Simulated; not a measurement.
# Charge state 0 of Cd_i (6-fold void) in CdSe (P6_3mc), part 2 of 2

Wanted: the geometry of Cd_i (6-fold void) at charge 0 in CdSe (P6_3mc), and the states that it brings. We take a cell of 72 host atoms with 1 Cd put in.

Plane-wave PAW DFT, r2SCAN and PBEsol; relaxation and single points of a defect supercell.

So far: Starting point; Geometry, r2SCAN.

### Step 3. Single point

Level of this step: plane-wave PAW DFT, r2SCAN; single point of a neutral defect supercell on the structure relaxed with r2SCAN; PAW set soft_1.

The relaxed structure is kept and the sampling changed to a 2×2×2 shifted mesh. This run also reports how far each state near the gap is spread.

The sampling is now a 2×2×2 shifted mesh.

q0.point/input.yaml reads:

```yaml
crystal:
  checkpoint: "../q0.relax.run"
  host: checkpoint
basis:
  ecutwfc: 500
  xc_grid: 2
hamiltonian:
  xc: r2scan
  pseudopotentials: { kind: paw, paw: { folder: soft_1 } }
kpoints:
  mp_grid: { grid: [2, 2, 2], shift: [0.5, 0.5, 0.5] }
scf:
  occupations: { method: fermi_dirac, width: 0.01 }
  max_iter: 60
output:
  forces: true
  eigenvalues: true
  charged_corrections:
    epsilon: [8.02, 8.02, 8.09]
    static_epsilon: [11.43, 11.43, 12.09]
    defect_position: [0.278183, 0.721817, 0.094]
  eigenstates: { localisation: true }
  populations: true
  band_densities: [{ bands: [v1, v1] }, { bands: [c1, c1] }]
  write_density: true
  write_potential: true
  volumetric_format: npy
  elf: true
checkpoint:
  read: "../q0.relax.run"
  write: "../q0.point.run"
  compress: false
  write_wavefunctions: false
  write_every: 100000
```

Launch:

```sh
$ dft run input.yaml --threads 6 --pin off --max-ram 37683MiB --backend cuda --events-out ev --progress --plain --runs-dir out
```

Numbers of over 12 decimals in the logs are rounded to 6 here.

The log of the run:

```text
[...]
crystal.checkpoint: the structure is that of <dir>, a `relax` run, at its step 10: its result, under r2scan at a charge of 0 e; 73 atoms read, 0 with a starting moment; crystal.structure_sha256 for this input is
[...]
GPU FFT provider: cuFFT
GPU libraries: cuBLAS 13.8.2, cuFFT 12.4.0, cuSOLVER 12.3.4
Crystal: 73 atoms, lattice volume = 2079.577 Å³
Basis set: ecut = 500 eV, 52785 PW (Γ), exchange–correlation on 192×192×216 points (8 copies of the dense FFT grid, shifted against one another)
Bands: 790, of which v1, the nominal top of the filled ones, is band 658 counted from 1 (657 counted from 0)
Symmetry: 1 space group operations
[...]
k-points: 4 of 8 (time reversal used)
[...]
Stability of the state it starts from, as read at its close in the unpolarized treatment: not read negative (Ritz values of 1 − χ₀K, real part plus size of imaginary part, from 0.91 to 1.4, by its mixing steps under no symmetry)
[...]
GPU buffer pool allocated for 995328 grid points (all kernels)
[...]
SCF iter   7: F=-503191.155706 eV  HF=-503191.155706 eV  |F-HF|=3.15e-8  |Δ(HF+E_count)|=   1.68e-7  Δρ=1.74e-6  dr2=6.02e-8  dr2_τ=2.62e-9  ethr=7.60e-12  ⟨swp⟩=11.2  Hψ=31466  notcnv=0
SCF 1 converged in 7 iterations: F = -503191.155706 eV  dr2 = 6.02e-8
[...]
SCF converged after 7 iterations
Free energy (F): -503191.155706 eV
[...]
Internal energy: -503191.155706 eV  (E = F + TS)
E sigma→0 (E₀):  -503191.155706 eV
Fermi energy:    8.508056 eV
[...]
--- Forces (eV/Å), atoms counted from 1 ---
  atom   1  Cd     0.00633014    -0.02701958     0.02089489
  atom   2  Cd    -0.01882966     0.01223511     0.01997470
  [... 6 atoms left out ...]
  atom   9  Cd    -0.02398043    -0.03502774    -0.00185998
  atom  10  Cd    -0.02095278    -0.00735593     0.03171754
  atom  11  Se     0.10116037     0.02272682    -0.09856757
  [... 6 atoms left out ...]
  atom  18  Cd    -0.02753554     0.01230212     0.02478926
  [... 5 atoms left out ...]
  atom  24  Se     0.01160044    -0.01207131     0.00690858
  [... 8 atoms left out ...]
  atom  33  Cd     0.05627947    -0.03166853     0.00675111
  [... 7 atoms left out ...]
  atom  41  Cd     0.02163410     0.03084971     0.00745657
  atom  42  Cd    -0.00211159     0.02102145     0.03244042
  atom  43  Se     0.03456028    -0.10348671    -0.10538233
  [... 29 atoms left out ...]
  atom  73  Cd    -0.01419437     0.01060123     0.05437955
  max |Σ_I F_I| component: 8.77e-3 eV/Å
--- Band table (eV) ---
[...]
[... further k-points left out ...]
--- Löwdin populations: 73 sites ---
  site symbol       q [e]
     0     Cd     18.7368
     1     Cd     18.7343
  [... 6 atoms left out ...]
     8     Cd     18.7765
     9     Cd     18.7531
    10     Se     17.0937
  [... 6 atoms left out ...]
    17     Cd     18.7527
  [... 5 atoms left out ...]
    23     Se     17.0842
  [... 8 atoms left out ...]
    32     Cd     18.7745
  [... 7 atoms left out ...]
    40     Cd     18.7762
    41     Cd     18.7535
    42     Se     17.0937
  [... 29 atoms left out ...]
    72     Cd     19.5215
  spilling = 0.005010 (of n_electrons = 1316.000000)
--- Band densities, each state counted as filled ---
  window                                       electrons  max residual (eV)  cut levels
  bands: [v1, v1]                               2.000000             2.0e-9           0
  bands: [c1, c1]                               2.000000             2.0e-4           0
```

Wall time 33 s (1 × NVIDIA H100 80GB HBM3 with 6 threads of AMD EPYC 7R13 (Zen 3), shared host); peak memory 6.2 GiB; 2.2 min of CPU time.

Reading the cycles: dr2 is the Hartree energy of the density residual (eV), the measure of convergence; HF is the Harris–Foulkes estimate of the energy, which meets the free energy F at convergence.

Under r2SCAN at a 2×2×2 shifted mesh the largest force component on this structure is 0.11 eV/Å, so it isn't at rest in these settings.

States next to the filling edge at the first k-point, on the run's own zero (eigenstates.tsv). The participation number counts the atoms that a state is spread over, of 73; bands count from 0.

```
spin  band  energy (eV)  occupation  participation  largest share on  share
both   652        6.385        2.00           45.7              Se72   0.04
both   653        6.411        2.00           47.5              Se23   0.03
both   654        6.423        2.00           49.5              Se39   0.04
both   655        6.563        2.00           51.2              Se56   0.03
both   656        6.607        2.00           50.4               Se7   0.03
both   657        8.195        2.00            8.8              Cd73   0.30
both   658        9.196        0.00           70.1              Cd73   0.03
both   659        9.637        0.00           56.4              Cd34   0.04
both   660        9.718        0.00           56.1              Cd10   0.04
both   661        9.925        0.00           47.5              Cd42   0.05
both   662        9.961        0.00           42.0               Cd9   0.08
```

Under r2SCAN at the first k-point of a 2×2×2 shifted mesh, the highest filled state is spread over 9 of 73 atoms, and the lowest empty one, 1.00 eV above it, is spread over 70 of 73 atoms.

Valence electrons by atom (Löwdin), nearest atoms first, with the excess over far atoms of the same element, which can also hold differences between inequivalent host sites (the log counts sites from 0):

```
atom  distance from the centre (Å)  electrons  excess
Cd73                          1.24     19.522   0.786
 Cd9                          2.57     18.777   0.041
Cd41                          2.59     18.776   0.041
Cd18                          2.59     18.753   0.018
Se24                          2.66     17.084  -0.005
Se11                          2.69     17.094   0.004
Se43                          2.69     17.094   0.004
Cd10                          3.99     18.753   0.018
```

Smooth density of the highest filled band in the ab plane at fractional z = 0.094, through the centre, with atoms of Cd within 0.45 Å of it.

Values in units of 1e-2 Å⁻³, 13 rows by 16 columns, each cell a mean:
```
0.0 0.0 0.0 0.0 0.0 0.0 0.0 0.1 0.0 0.0 0.0 0.0 0.0 0.0 0.0 0.0
0.0 0.0 0.0 0.0 0.0 0.0 0.1 0.1 0.0 0.0 0.0 0.0 0.0 0.0 0.0 0.0
0.0 0.0 0.0 0.0 0.3 1.2 1.7 0.9 0.2 0.0 0.0 0.0 0.0 0.0 0.0 0.0
0.0 0.0 0.0 0.5 3.0 3.8 3.9 2.3 0.2 0.0 0.0 0.0 0.0 0.0 0.0 0.0
0.0 0.0 0.1 2.0 3.3 6.7 3.3 0.7 0.0 0.0 0.0 0.0 0.0 0.0 0.0 0.0
0.0 0.2 0.1 1.8 3.8 2.8 0.6 0.2 0.1 0.0 0.0 0.0 0.0 0.0 0.0 0.0
0.0 0.1 0.0 0.4 0.5 0.1 0.1 0.1 0.0 0.0 0.0 0.0 0.0 0.0 0.0 0.0
0.0 0.0 0.0 0.0 0.0 0.0 0.0 0.0 0.0 0.0 0.0 0.0 0.0 0.0 0.0 0.0
0.0 0.0 0.0 0.0 0.0 0.0 0.0 0.0 0.0 0.0 0.0 0.0 0.0 0.0 0.0 0.0
0.0 0.0 0.0 0.0 0.0 0.0 0.0 0.0 0.0 0.0 0.0 0.0 0.0 0.0 0.0 0.0
0.0 0.0 0.0 0.0 0.0 0.0 0.0 0.0 0.0 0.0 0.0 0.0 0.0 0.0 0.0 0.0
0.0 0.0 0.0 0.0 0.0 0.0 0.0 0.0 0.0 0.0 0.0 0.0 0.0 0.0 0.0 0.0
0.0 0.0 0.0 0.0 0.0 0.0 0.0 0.0 0.0 0.0 0.0 0.0 0.0 0.0 0.0 0.0
```
Columns run along a (13.0 Å), rows up along b (13.0 Å). Atoms in or near the plane, at fractional coordinates: Cd at (0.33, 0.67).

Smooth density of the lowest empty band in the ab plane at fractional z = 0.094, through the centre, with atoms of Cd within 0.45 Å of it.

Ten even steps from '0' (0.01 × 1e-2 Å⁻³) to '9' (1.90 × 1e-2 Å⁻³), each cell a mean:
```
0000000000000000000000000000000000000
0000000000000000000000000000000000000
0000000000000000000000000000000000000
0000000000000000000000000000000000000
0000000000000011100000000000000000000
0000000000012333210000000000000000000
0000000001232223310000000000000000000
0000000013339613200000000000000000000
0000000024135232000000000000000000000
0000000124333210000000000000000000000
0000000012221000000000000000000000000
0000000000000000000000000000000000000
0000000000000000000000000000000000000
0000000000000000000000000000000000000
0000000000000000000000000000000000000
0000000000000000000000000000000000000
0000000000000000000000000000000000000
0000000000000000000000000000000000000
0000000000000000000000000000000000000
0000000000000000000000000000000000000
0000000000000000000000000000000000000
0000000000000000000000000000000000000
0000000000000000000000000000000000000
0000000000000000000000000000000000000
```
Columns run along a (13.0 Å), rows up along b (13.0 Å). Atoms in or near the plane, at fractional coordinates: Cd at (0.33, 0.67).

Electrostatic potential energy in the ab plane at fractional z = 0.094, through the centre, with atoms of Cd within 0.45 Å of it. With pseudopotentials it is smooth inside the atoms' cores, unlike the true potential.

Values in eV, 13 rows by 16 columns, each cell a mean:
```
12 10  9 11 12 12 11  9 10 12 12 11  9  9 11 12
10  7  8 11 12 11  9  8 11 12 12  9  7  9 12 12
11 10 11 12 11 10  8 10 11 12 11 10 11 12 12 12
12 12 12 11  8  6  5  9 11 12 12 12 12 12 12 12
12 11 10  8  5  5  6 10 11 12 12 12 11 10 11 12
11  8  8  8  7  7  8  8 10 12 12 10  7  9 11 12
10  9 11 11 11 11 10 10 12 12 11 10  9 11 12 12
12 12 12 12 12 12 12 12 12 12 12 12 12 12 12 12
12 12 11 11 12 12 12 11 11 12 12 12 11 11 12 12
11  9  8 11 12 12 10  7 10 12 12 11  8  9 11 12
10  8  9 11 12 11  8  8 11 12 11  9  8 10 12 12
11 11 12 12 12 11 11 12 12 12 12 11 11 12 12 12
12 12 12 12 12 12 12 12 12 12 12 12 12 12 12 12
```
Columns run along a (13.0 Å; values clipped at the 3rd and 97th percentile), rows up along b (13.0 Å). Atoms in or near the plane, at fractional coordinates: Cd at (0.33, 0.67).

### Step 4. Single point on the relaxed structure, PBEsol

PBEsol on the same structure is run to see how far the result rests on the functional, though not on the errors that semilocal functionals share; the sampling changes too, to one point at (¼, ¼, ¼), so differences hold both changes.

The sampling is now one point at (¼, ¼, ¼).

q0.pbesol/input.yaml reads:

```yaml
crystal:
  checkpoint: "../q0.relax.run"
  host: checkpoint
basis:
  ecutwfc: 420
  xc_grid: 2
hamiltonian:
  xc: pbesol
  pseudopotentials: { kind: paw, paw: { folder: soft_1 }, xc_functional: pbe }
kpoints:
  mp_grid: { grid: [1, 1, 1], shift: [0.25, 0.25, 0.25] }
scf:
  occupations: { method: fermi_dirac, width: 0.01 }
  max_iter: 60
output:
  forces: true
  eigenvalues: true
  charged_corrections:
    epsilon: [8.02, 8.02, 8.09]
    static_epsilon: [11.43, 11.43, 12.09]
    defect_position: [0.278183, 0.721817, 0.094]
checkpoint:
  write: "../q0.pbesol.run"
  compress: false
  write_wavefunctions: false
  write_every: 100000
```

The log of the run:

```text
[...]
GPU FFT provider: cuFFT
GPU libraries: cuBLAS 13.8.2, cuFFT 12.4.0, cuSOLVER 12.3.4
Crystal: 73 atoms, lattice volume = 2079.577 Å³
Basis set: ecut = 420 eV, 40691 PW (Γ), exchange–correlation on 180×180×192 points (8 copies of the dense FFT grid, shifted against one another)
Bands: 790, of which v1, the nominal top of the filled ones, is band 658 counted from 1 (657 counted from 0)
Symmetry: 1 space group operations
[...]
k-points: 1
[...]
GPU buffer pool allocated for 777600 grid points (all kernels)
[...]
SCF iter   1: F=—  HF=-498146.860613 eV  |F-HF|=—  |Δ(HF+E_count)|=         —  Δρ=4.93e-2  dr2=6.24e1  ethr=3.10e-3  ⟨swp⟩=6.0  Hψ=2815  notcnv=0
[...]
SCF iter   3: F=—  HF=-498124.993985 eV  |F-HF|=—  |Δ(HF+E_count)|=    2.04e0  Δρ=7.98e-3  dr2=8.82e-1  ethr=4.13e-4  ⟨swp⟩=3.0  Hψ=1399  notcnv=0  defer=100
[...]
Internal energy: -498124.797251 eV  (E = F + TS)
E sigma→0 (E₀):  -498124.797251 eV
Fermi energy:    8.482948 eV
[...]
--- Forces (eV/Å), atoms counted from 1 ---
  atom   1  Cd    -0.00064250    -0.00121241     0.00063255
  atom   2  Cd    -0.00105504     0.00053487     0.00070898
  [... 6 atoms left out ...]
  atom   9  Cd    -0.00046632    -0.00181854     0.00815629
  atom  10  Cd     0.00553272     0.02109958    -0.01278468
  atom  11  Se     0.05966370     0.03671873    -0.04678158
  [... 6 atoms left out ...]
  atom  18  Cd     0.01467758    -0.00745904    -0.00946819
  [... 5 atoms left out ...]
  atom  24  Se     0.05632788    -0.02943271     0.05753025
  [... 8 atoms left out ...]
  atom  33  Cd     0.00638024    -0.00483628     0.00998848
  [... 7 atoms left out ...]
  atom  41  Cd    -0.00049844     0.00281363     0.00534008
  atom  42  Cd    -0.01575274    -0.01526900    -0.01353079
  atom  43  Se    -0.00526649    -0.06612244    -0.04359776
  [... 29 atoms left out ...]
  atom  73  Cd     0.00519391    -0.00404952     0.01225789
  max |Σ_I F_I| component: 7.92e-5 eV/Å
--- Band table (eV) ---
[...]
[key lines of the parts left out:]
SCF converged after 12 iterations
Free energy (F): -498124.797251 eV
```

It took 3.5 s on 1 × NVIDIA H100 80GB HBM3 with 6 threads; peak memory 1.5 GiB.

Under PBEsol at one point at (¼, ¼, ¼) the largest force component on this structure is 0.08 eV/Å. Filled and empty levels lie 0.76 eV apart, against 0.96 eV under r2SCAN at the same k-points.

From the caveats of place-levels on the r2SCAN run of this state at a 2×2×2 shifted mesh, each cut to its opening words:

- charge 0: a band-filling correction moves a carrier to the host's band edge, which changes its energy by -0.065 eV
- charge 0: its displacements don't fall off away from the defect: farther atoms stand 0.047 Å off the host's places

### Step 5. Summary of results

```json
{
  "charge": "0",
  "total moment": "none, the run has no spin polarisation",
  "energy gained in the first finished relaxation of this state as set up": "3.23 eV, from the start as set up",
  "largest displacement from the places given at the start (r2SCAN)": "1.23 Å",
  "neighbours of Cd73 (r2SCAN)": "Cd 2.90, Cd 2.90, Cd 2.91, Se 2.95, Se 2.97, Se 2.97 Å",
  "highest filled state at the first k-point": "spread over 9 of 73 atoms",
  "lowest empty state at the first k-point": "1.00 eV above it, spread over 70 of 73 atoms"
}
```

**Reading.** At charge 0 the cell relaxes by 3.23 eV from its start (a figure that depends in part on that start) in its first finished relaxation; after the last one (r2SCAN) atoms stand up to 1.23 Å from the places given at the start; at the first k-point the highest filled state is spread over 9 of 73 atoms and the lowest empty one lies 1.00 eV above it. place-levels (r2SCAN) holds charge 0 at 0 μB (lowest) and 2 μB (0.66 eV over the lowest), and puts (+1/0) at 1.32 eV (with band filling) (no change of the lowest state) and (0/−1) at 1.11 eV (with band filling) (no change of the lowest state) above the valence top, with a gap of 1.10 eV. The energy fell by 3.230 eV from the randomly displaced start; against the sites as typed, Cd73 ends farthest off, by 1.23 Å, once the mean shift is taken out. Cd73 ends 1.24 Å from where it was put, so the defect's name tells the start alone. Under r2SCAN at a 2×2×2 shifted mesh the largest force component on this structure is 0.11 eV/Å, so it isn't at rest in these settings. Under r2SCAN at a 2×2×2 shifted mesh, the place-levels run that reads this state adds a band-filling term of -0.06 eV, which it does where it finds carriers beyond a band edge of the host. Limits: r2SCAN makes the gap too small and tends to spread out bound carriers; spin–orbit coupling, which can matter with heavy atoms, is left out; force components of up to 0.11 eV/Å remain in a run at the final settings.

[Logs are printed without paths, hosts, clocks, repeated set-up lines and the standing remarks that a program may print on its own settings, such as how far it seeks lower states.]

[Hosts, paths, dates, database ids (printed as entryN), source tags and the programs' standing remarks are cut or masked in the printed files.]

[A defect's name tells the site on which it was built; relaxed atoms can leave that site.]

[For some hosts the program warned that the k-mesh of the response run may be too coarse for force constants and the static dielectric constant; such warnings are not shown here.]
